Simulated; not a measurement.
# Polarisability and absorbance of two-dimensional SiSe2 (model structure), part 2 of 2

A sheet has no bulk dielectric constant, so the results for SiSe2 (model structure) are given per area. The structure is a model built here, which may or may not match a known phase.

DFT, PBE, plane-wave PAW, default files, scalar-relativistic, independent-particle optical response without local fields.

So far: Starting point; Relaxation.

## Step 3: Ground state and bands

First the ground state: is it a metal or has it a gap?

This step: DFT, PBE, plane-wave PAW, default files, scalar-relativistic, ground state.

The cell differs from the one that the last finished run ended in (c 29.505 → 17.870 Å).

Input file input.yaml:

```yaml
crystal:
  lattice:
    - [3.5097255628, 2.8e-09, 0.0]
    - [-1.7548627838, 3.0395114962, 0.0]
    - [0.0, 0.0, 17.87]
  atoms:
    - { symbol: Se, position: [0.3333333333, 0.6666666667, 0.4196739665] }
    - { symbol: Se, position: [0.6666666667, 0.3333333333, 0.5803260335] }
    - { symbol: Si, position: [0.0, 0.0, 0.5] }
kpoints:
  mp_grid: { grid: [7, 7, 1] }
  band_path:
    path:
      - [0.0, 0.0, 0.0]
      - [0.5, 0.0, 0.0]
      - [0.33333333, 0.33333333, 0.0]
      - [0.0, 0.0, 0.0]
    npoints: 20
scf:
  occupations: { method: fermi_dirac, width: 0.05 }
  n_extra_bands: 7
hamiltonian:
  xc: pbe
  pseudopotentials: { kind: paw }
output:
  forces: true
  stress: true
  populations: true
  write_bands: true
  write_density: true
  write_potential: true
  elf: true
  volumetric_format: npy
```

On the command line:

```console
$ dft run input.yaml --threads 4 --pin off --max-ram 8192MiB --backend cpu --events-out ev --progress --plain --runs-dir out
```

Numbers of over 12 decimals in the logs are rounded to 6 here.

What it wrote:

```text
[...]
Crystal: 3 atoms, lattice volume = 190.635 Å³
Basis set: ecut = 420 eV, 3725 PW (Γ), exchange–correlation on 48×48×240 points (8 copies of the dense FFT grid, shifted against one another)
Bands: 25, of which v1, the nominal top of the filled ones, is band 18 counted from 1 (17 counted from 0)
Symmetry: 12 space group operations
[...]
k-points: 8 of 49
[...]
SCF iter   1: F=—  HF=-11574.954988 eV  |F-HF|=—  |Δ(HF+E_count)|=         —  Δρ=1.12e-3  dr2=5.31e-3  ethr=1.77e-3  ⟨swp⟩=8.5  Hψ=1117  notcnv=0  defer=2
[...]
SCF iter   7: F=-11574.955840 eV  HF=-11574.955840 eV  |F-HF|=1.49e-8  |Δ(HF+E_count)|=   6.56e-8  Δρ=1.69e-6  dr2=2.01e-8  ethr=2.78e-10  ⟨swp⟩=17.9  Hψ=1634  notcnv=0
SCF 1 converged in 7 iterations: F = -11574.955840 eV  dr2 = 2.01e-8
[...]
NSCF: frozen V_eff on 61 k-points
SCF converged after 7 iterations
Free energy (F): -11574.955840 eV
[...]
Internal energy: -11574.955458 eV  (E = F + TS)
E sigma→0 (E₀):  -11574.955649 eV
Entropy (-TS):   -0.000382 eV (-0.127 meV/atom)
Fermi energy:    -0.732775 eV
[...]
--- Forces (eV/Å), atoms counted from 1 ---
  atom   1  Se     0.00000000     0.00000000    -0.00035398
  atom   2  Se    -0.00000000    -0.00000000     0.00035398
  atom   3  Si     0.00000000     0.00000000     0.00000000
  max |Σ_I F_I| component: 4.63e-18 eV/Å
--- Stress (GPa, compression-positive) ---
       -0.000308       0.000000      -0.000000
       -0.000000      -0.000308      -0.000000
       -0.000000      -0.000000       0.000853
  P = ⅓ Tr σ = 0.0001 GPa (0.001 kbar)
--- Band table (eV; the first three rows and the last of 8) ---
  k-point 0: bands = [... 14 lower, -1.5607, -1.5607, -1.3675, -1.3675, 1.1822, 2.4404, 3.2847, 3.2847, ... 3 higher]
  k-point 1: bands = [... 14 lower, -2.4726, -2.4067, -2.3162, -1.0393, 1.8194, 2.9215, 3.7625, 4.0112, ... 3 higher]
  k-point 2: bands = [... 14 lower, -3.8530, -3.3806, -2.1166, -1.3060, 0.5392, 3.4492, 4.1874, 4.6066, ... 3 higher]
  k-point 7: bands = [... 14 lower, -5.5159, -4.8329, -2.6009, -1.9484, 1.0979, 3.8725, 5.0121, 5.4997, ... 3 higher]
--- Löwdin populations: 3 sites ---
  site symbol       q [e]
     0     Se     16.1328
     1     Se     16.1328
     2     Si      3.5445
  spilling = 0.005277 (of n_electrons = 36.000000)
```

Elapsed: 0.84 s, on 4 threads of AMD EPYC 9R45, shared host; peak memory 0.55 GiB; 2.8 s of CPU time.

In the SCF lines HF is the Harris–Foulkes energy and dr2 the Hartree energy of the density residual, in eV; the loop may stop once dr2 is under the threshold and the program's other checks hold. Hψ counts applications of the Hamiltonian.

Numbers from this step:

```
free energy                  : -11574.9558 eV
Fermi energy                 : -0.7328 eV
gap by band count            : 0.6128 eV
electrons                    : 36
symmetry operations          : 12
gap on the path              : 0.4836 eV
least direct gap on the path : 1.090 eV
```

There is a gap, 0.48 eV on the path, so no carriers' term is needed.

The electronic bands at the labelled points (eV, zero at the Fermi level; v1 is the highest filled band, c1 the lowest empty one):

| point | v4 | v3 | v2 | v1 | c1 | c2 | c3 | c4 |
| --- | --- | --- | --- | --- | --- | --- | --- | --- |
| Γ | -0.83 | -0.83 | -0.64 | -0.64 | 1.92 | 3.17 | 4.02 | 4.02 |
| halfway | -2.86 | -2.45 | -1.43 | -0.48 | 1.61 | 4.15 | 5.12 | 5.17 |
| M | -3.21 | -3.12 | -1.46 | -0.92 | 0.17 | 3.92 | 4.60 | 5.23 |
| halfway | -4.41 | -3.50 | -1.63 | -1.34 | 1.42 | 4.75 | 5.16 | 5.61 |
| K | -5.02 | -4.59 | -1.52 | -1.52 | 1.74 | 5.21 | 5.21 | 6.24 |
| halfway | -4.03 | -2.20 | -1.72 | -0.99 | 2.36 | 4.19 | 5.27 | 5.39 |
| Γ | -0.83 | -0.83 | -0.64 | -0.64 | 1.92 | 3.17 | 4.02 | 4.02 |

Electrostatic potential energy in the ca plane at fractional y = 0.000, with atoms of Si within 0.2 Å of it. With pseudopotentials it is smooth inside the atoms' cores, unlike the true potential.

Ten even steps from '0' (-21 eV) to '9' (5 eV), each cell a mean:
```
99999999999999999986100048999999999999999999
99999999999999999987511368899999999999999999
99999999999999999877776777789999999999999999
99999999999999998655788865579999999999999999
99999999999999998756788775689999999999999999
99999999999999999877654677889999999999999999
99999999999999999987300158999999999999999999
99999999999999999986000037999999999999999999
```
Atoms in or near the plane, at fractional coordinates: Si at (0.50, 0.00).

Valence density in the ca plane at fractional y = 0.000, with atoms of Si within 0.2 Å of it. It is the smooth field of the valence electrons, not physical close to the nuclei.

Ten even steps from '0' (0.00 e/Å³) to '9' (0.45 e/Å³), each cell a mean:
```
00000000000000000125753663100000000000000000
00000000000000001246777875310000000000000000
00000000000000002477655677631000000000000000
00000000000000013699643589852000000000000000
00000000000000013688644579741000000000000000
00000000000000001356766776421000000000000000
00000000000000000135776864210000000000000000
00000000000000000125732563100000000000000000
```
Atoms in or near the plane, at fractional coordinates: Si at (0.50, 0.00).

## Step 4: Spectrum

With the density converged, the vertical transitions are summed over the zone.

This step: DFT, PBE, plane-wave PAW, default files, scalar-relativistic, independent-particle optical response without local fields.

input.yaml, the sections that differ from step 3:

```yaml
kpoints:
  mp_grid: { grid: [7, 7, 1] }
scf:
  occupations: { method: fixed }
output:
  optics:
    e_range: [0, 15]
    de: 0.05
    sigma: 0.2
    nscf_kmesh: { grid: [18, 18, 1] }
    bands: { spectra_wanted_up_to: 15 }
# crystal, hamiltonian: as in step 3
```

What it wrote:

```text
[...]
Crystal: 3 atoms, lattice volume = 190.635 Å³
Basis set: ecut = 420 eV, 3725 PW (Γ)
Bands: 22, of which v1, the nominal top of the filled ones, is band 18 counted from 1 (17 counted from 0)
Symmetry: 12 space group operations
[...]
k-points: 8 of 49
[...]
SCF iter   1: F=—  HF=-11574.954312 eV  |F-HF|=—  |Δ(HF+E_count)|=         —  Δρ=1.10e-3  dr2=4.70e-3  ethr=1.77e-3  ⟨swp⟩=5.8  Hψ=772  notcnv=0  defer=16
[...]
SCF iter  11: F=-11574.955826 eV  HF=-11574.955826 eV  |F-HF|=0.00e0  |Δ(HF+E_count)|=  3.64e-12  Δρ=6.22e-9  dr2=2.96e-13  ethr=1.00e-12  ⟨swp⟩=2.6  Hψ=389  notcnv=0
SCF 1 converged in 11 iterations: F = -11574.955826 eV  dr2 = 2.96e-13
[...]
output.optics: what the bands over the 59 summed would add to eps1, eps2 and the energy-loss function is held between a lower and an upper bound (7 Lanczos steps). eps1, eps2 and their loss function (loss_summed_bands) are given on every row as the summed bands alone make them. Along an axis, on a row where the two bounds hold the loss function to about 1 % of the greater of itself and 0.5 % of |1/eps|, its cell (loss_completed) is given, with the completed eps1 and eps2 that it is formed of (a cell that is left empty reads nan in the table and null in the record). The two bounds hold it so along every axis on all 301 rows up to 15.000 eV. [rest of the remark cut]
SCF converged after 11 iterations
Free energy (F): -11574.955826 eV
[...]
Internal energy: -11574.955826 eV  (E = F + TS)
E sigma→0 (E₀):  -11574.955826 eV
Fermi energy:    -1.038967 eV
[...]
--- Band table (eV; the first three rows and the last of 8) ---
  k-point 0: bands = [... 14 lower, -1.5604, -1.5604, -1.3671, -1.3671, 1.1825, 2.4407, 3.2850, 3.2850]
  k-point 1: bands = [... 14 lower, -2.4723, -2.4064, -2.3160, -1.0390, 1.8197, 2.9221, 3.7627, 4.0120]
  k-point 2: bands = [... 14 lower, -3.8527, -3.3803, -2.1164, -1.3057, 0.5394, 3.4497, 4.1880, 4.6069]
  k-point 7: bands = [... 14 lower, -5.5156, -4.8326, -2.6006, -1.9482, 1.0981, 3.8728, 5.0123, 5.4999]
```

Wall time 7.6 s (4 threads); peak memory 1.1 GiB.

This step gave:

| Item | Value |
| --- | --- |
| static polarisability along x | 5.182 Å |
| onset (0.5 % absorbance, or the direct gap if higher) | 1.383 eV |
| strongest absorbance peak | 4.943 eV |
| peak absorbance | 23.83 % |
| least direct gap on the mesh | 1.089 eV |
| bands summed | 59 |
| spectra valid up to | 20.80 eV |
| program's estimate of the k-sum error in Im epsilon | 0.07 % |
| electrons in the f-sum | 15.64 |

The absorbance of the free sheet, E ∥ x or y has structure finer than the step of the table below, so its rows give means over 0.5 eV, whole bins alone (the curve runs from 0 to 15 eV). Peaks (eV: height): 4.00: 21.8, 4.95: 23.8, 7.75: 12.1.

The absorbance of the free sheet, E ∥ x or y by photon energy; means over each step:

| photon energy (eV) | absorbance of the free sheet, E ∥ x or y (%) |
| --- | --- |
| 0.5 | 5.9e-5 |
| 1.0 | 0.0856 |
| 1.5 | 0.705 |
| 2.0 | 1.56 |
| 2.5 | 2.62 |
| 3.0 | 5.92 |
| 3.5 | 13.2 |
| 4.0 | 20.4 |
| 4.5 | 17.1 |
| 5.0 | 22.3 |
| 5.5 | 18.7 |
| 6.0 | 18.7 |
| 6.5 | 16.3 |
| 7.0 | 12.0 |
| 7.5 | 10.4 |
| 8.0 | 10.8 |
| 8.5 | 9.58 |
| 9.0 | 8.56 |
| 9.5 | 6.63 |
| 10.0 | 4.71 |
| 10.5 | 3.94 |
| 11.0 | 4.48 |
| 11.5 | 4.71 |
| 12.0 | 4.74 |
| 12.5 | 4.23 |
| 13.0 | 3.77 |
| 13.5 | 3.79 |
| 14.0 | 3.88 |
| 14.5 | 3.16 |

The Im polarisability per area, E ∥ x or y has structure finer than the step of the table below, so its rows give means over 0.5 eV, whole bins alone (the curve runs from 0 to 15 eV). Peaks (eV: height): 4.00: 11.2, 4.90: 10.2.

The Im polarisability per area, E ∥ x or y by photon energy; means over each step:

| photon energy (eV) | Im polarisability per area, E ∥ x or y (Å) |
| --- | --- |
| 0.5 | 1.3e-4 |
| 1.0 | 0.118 |
| 1.5 | 0.726 |
| 2.0 | 1.24 |
| 2.5 | 1.68 |
| 3.0 | 3.31 |
| 3.5 | 6.95 |
| 4.0 | 10.3 |
| 4.5 | 7.31 |
| 5.0 | 9.23 |
| 5.5 | 6.67 |
| 6.0 | 6.14 |
| 6.5 | 4.76 |
| 7.0 | 3.13 |
| 7.5 | 2.44 |
| 8.0 | 2.41 |
| 8.5 | 1.97 |
| 9.0 | 1.65 |
| 9.5 | 1.18 |
| 10.0 | 0.780 |
| 10.5 | 0.615 |
| 11.0 | 0.671 |
| 11.5 | 0.677 |
| 12.0 | 0.653 |
| 12.5 | 0.556 |
| 13.0 | 0.474 |
| 13.5 | 0.460 |
| 14.0 | 0.454 |
| 14.5 | 0.354 |

Re polarisability per area, E ∥ x or y against photon energy:

| photon energy (eV) | Re polarisability per area, E ∥ x or y (Å) |
| --- | --- |
| 0.0 | 5.18 |
| 0.5 | 5.29 |
| 1.0 | 5.76 |
| 1.5 | 6.21 |
| 2.0 | 6.26 |
| 2.5 | 7.39 |
| 3.0 | 7.78 |
| 3.5 | 9.26 |
| 4.0 | 3.94 |
| 4.5 | 2.36 |
| 5.0 | -0.342 |
| 5.5 | -1.53 |
| 6.0 | -2.31 |
| 6.5 | -2.62 |
| 7.0 | -3.51 |
| 7.5 | -1.86 |
| 8.0 | -2.49 |
| 8.5 | -2.11 |
| 9.0 | -2.20 |
| 9.5 | -2.14 |
| 10.0 | -1.81 |
| 10.5 | -1.47 |
| 11.0 | -1.18 |
| 11.5 | -1.14 |
| 12.0 | -1.09 |
| 12.5 | -1.10 |
| 13.0 | -0.982 |
| 13.5 | -0.923 |
| 14.0 | -0.891 |
| 14.5 | -0.917 |
| 15.0 | -0.839 |

## Step 5: Static response with local fields

Perturbation theory gives the static response with local fields and the functional's kernel, and it needs no empty bands.

This step: DFT, PBE, plane-wave PAW, default files, scalar-relativistic, static field response by perturbation theory with local fields.

input.yaml, the sections that differ from step 4:

```yaml
crystal:
  lattice:
    - [3.5097255628, 2.8e-09, 0.0]
    - [-1.7548627838, 3.0395114962, 0.0]
    - [0.0, 0.0, 17.87]
  atoms:
    - { symbol: Se, position: [0.3333333333, 0.6666666667, 0.4196739665] }
    - { symbol: Se, position: [0.6666666667, 0.3333333333, 0.5803260335] }
    - { symbol: Si, position: [0.0, 0.0, 0.5] }
  periodic: [true, true, false]
dielectric: {}
# kpoints, scf, hamiltonian: as in step 4
# output: removed
```

What it wrote:

```text
[...]
Warning: crystal.symmetry: narrowed to the stabiliser of the run's FFT grids — unitary ops 12 → 6. A dielectric: run reduces its k-points by its symmetry operations and, unless it solves one direction alone, fills in the field directions that it does not solve by them, which is exact only for operations that map its FFT grids onto themselves: under any other, a row that it fills in would bear another direction's share of the grids' error, or an atom's Born charges a like atom's. Excluded: 6 operations. The run can therefore solve more perturbations, solve them on more k-points, or both, and cost more. [rest of the remark cut]
[...]
Crystal: 3 atoms, lattice volume = 315.147 Å³
Basis set: ecut = 420 eV, 6141 PW (Γ), exchange–correlation on 48×48×400 points (8 copies of the dense FFT grid, shifted against one another)
Bands: 22, of which v1, the nominal top of the filled ones, is band 18 counted from 1 (17 counted from 0)
Symmetry: 12 space group operations
k-points: 16 of 49 (irreducible under 2 space group operations, time reversal used)
[...]
SCF iter   1: F=—  HF=-11574.956469 eV  |F-HF|=—  |Δ(HF+E_count)|=         —  Δρ=8.39e-4  dr2=4.23e-3  ethr=1.77e-3  ⟨swp⟩=7.7  Hψ=1905  notcnv=0  defer=31
[...]
SCF iter   8: F=-11574.955784 eV  HF=-11574.955784 eV  |F-HF|=4.07e-10  |Δ(HF+E_count)|=    0.00e0  Δρ=9.66e-8  dr2=3.21e-11  ethr=1.00e-12  ⟨swp⟩=14.6  Hψ=2384  notcnv=0
SCF 1 converged in 8 iterations: F = -11574.955784 eV  dr2 = 3.21e-11
[...]
DFPT response loops at Γ: preconditioner auto → none (the input reference at scf.mixing.eps_inf says where Resta's filter doesn't serve); β = 0.50; Broyden in place of MSR1
── the response to a field inside a basis, on 12×12×1 k-points: an SCF that follows is theirs, and a resumed run solves both again ──
Bands: 19, of which v1, the nominal top of the filled ones, is band 18 counted from 1 (17 counted from 0)
k-points: 42 of 144 (irreducible under 2 space group operations, time reversal used)
[...]
Eigensolver: Dense (42 Hₖ)
SCF iter   1: F=—  HF=-11574.958774 eV  |F-HF|=—  |Δ(HF+E_count)|=         —  Δρ=1.07e-4  dr2=3.03e-5  ethr=1.00e-1
[...]
SCF iter   5: F=-11574.958774 eV  HF=-11574.958774 eV  |F-HF|=2.62e-9  |Δ(HF+E_count)|=   4.66e-9  Δρ=1.66e-6  dr2=6.94e-9  ethr=1.05e-9
SCF 1 converged in 5 iterations: F = -11574.958774 eV  dr2 = 6.94e-9
[...]
SCF converged after 8 iterations
Free energy (F): -11574.955784 eV
[...]
Internal energy: -11574.955784 eV  (E = F + TS)
E sigma→0 (E₀):  -11574.955784 eV
Fermi energy:    -5.656980 eV
[...]
--- Band table (eV; the first three rows and the last of 16) ---
  k-point 0: bands = [... 14 lower, -6.1784, -6.1784, -5.9851, -5.9851, -3.4355, -2.1774, -1.3331, -1.3331]
  k-point 1: bands = [... 14 lower, -7.0903, -7.0244, -6.9340, -5.6570, -2.7983, -1.6958, -0.8553, -0.6025]
  k-point 2: bands = [... 14 lower, -8.4707, -7.9983, -6.7344, -5.9237, -4.0786, -1.1685, -0.4312, -0.0112]
  k-point 15: bands = [... 14 lower, -9.3711, -8.4317, -7.1654, -6.3337, -3.6613, -0.8384, -0.2287, -0.0061]
--- Dielectric response (ions clamped): 3 representative field directions + reference, inside a basis on a mesh of 144 k-points (Σ response iterations 15) ---
  ε∞ (high-frequency dielectric tensor):
        3.049236     0.000000     0.000000
        0.000000     3.049236    -0.000000
        0.000000    -0.000000     1.172338
  α∞ (the layer's polarisability for a field applied outside it; Å, Gaussian; ε∞ is over the cell's 29.542 Å):
        4.817456     0.000000     0.000000
        0.000000     4.817456    -0.000000
        0.000000    -0.000000     0.405141
  Born effective charges Z* (e; rows j = field, columns β = displacement):
    site 0:
        -2.18268   -0.00000   -0.00000
        -0.00000   -2.18268    0.00000
        -0.00000    0.00000   -0.12178
    site 1:
        -2.18268   -0.00000   -0.00000
        -0.00000   -2.18268    0.00000
        -0.00000    0.00000   -0.12178
    site 2:
         4.36537    0.00000    0.00000
         0.00000    4.36537   -0.00000
         0.00000   -0.00000    0.24356
  Z* charge neutrality: 7.530e-3 e pre-enforcement
  solved inside a basis spanned on kpoints, on 12×12×1 k-points, its susceptibility summed on 16×16×1: ε∞ is read to err by 1.2e-2, Z* by 4.4e-2 e (field_mesh: kpoints solves on kpoints); Z* is corrected for what the basis lacks
```

Elapsed: 16 s, on 4 threads; peak memory 1.1 GiB; 60 s of CPU time.

This step gave:

```
static polarisability along x : 4.817 Å
```

Polarisability per area with local fields (Å):

```
4.82 0.00 0.00
0.00 4.82 0.00
0.00 0.00 0.41
```

Diagonal elements. Born, by row:

| atom | Z*xx (e) | Z*yy (e) | Z*zz (e) |
| --- | --- | --- | --- |
| Se1 | -2.183 | -2.183 | -0.122 |
| Se2 | -2.183 | -2.183 | -0.122 |
| Si3 | 4.365 | 4.365 | 0.244 |

The principal values of the polarisability per area with local fields are 0.41, 4.82 and 4.82 Å.

## Step 6: Summary of results

- gap on the path: 0.484 eV
- least direct gap on the path: 1.09 eV
- static polarisability along x: 5.18 Å
- onset (0.5 % absorbance, or the direct gap if higher): 1.38 eV
- strongest absorbance peak: 4.94 eV
- peak absorbance: 23.8 %
- static polarisability along x (static response with local fields): 4.82 Å

What this shows: At this level (PBE, independent particles) the SiSe2 sheet has a static in-plane polarisability of 5.18 Å (4.82 Å with local fields) and absorbs 1.7 % of green light at normal incidence. The gap is indirect (0.48 eV), so absorption without phonons can begin only at the direct gap of 1.09 eV. In the base run the highest peak of the absorbance is 23.8 % of normally incident light, at 4.94 eV (E ∥ x, up to 15 eV). With local fields and the functional's kernel the static response is 4.82 against 5.18 for independent particles (-7 %). In the base spectrum excitons and phonon-assisted transitions are missing, and so are local fields; PBE gaps are as a rule too small, which pulls the onset down and the polarisability up. In the base run ε includes the program's bounded estimate of what the bands above those summed add. In the base run the cell is 17.9 Å high, and the in-plane polarisability is (ε − 1) times that height over 4π; a run in another cell uses its own height.

[Logs are printed without paths, hosts, clocks, repeated set-up lines and the standing remarks that a program may print on its own settings, such as how far it seeks lower states.]

[Hosts, paths, dates, database ids (printed as entryN), source tags and the programs' standing remarks are cut or masked in the printed files.]
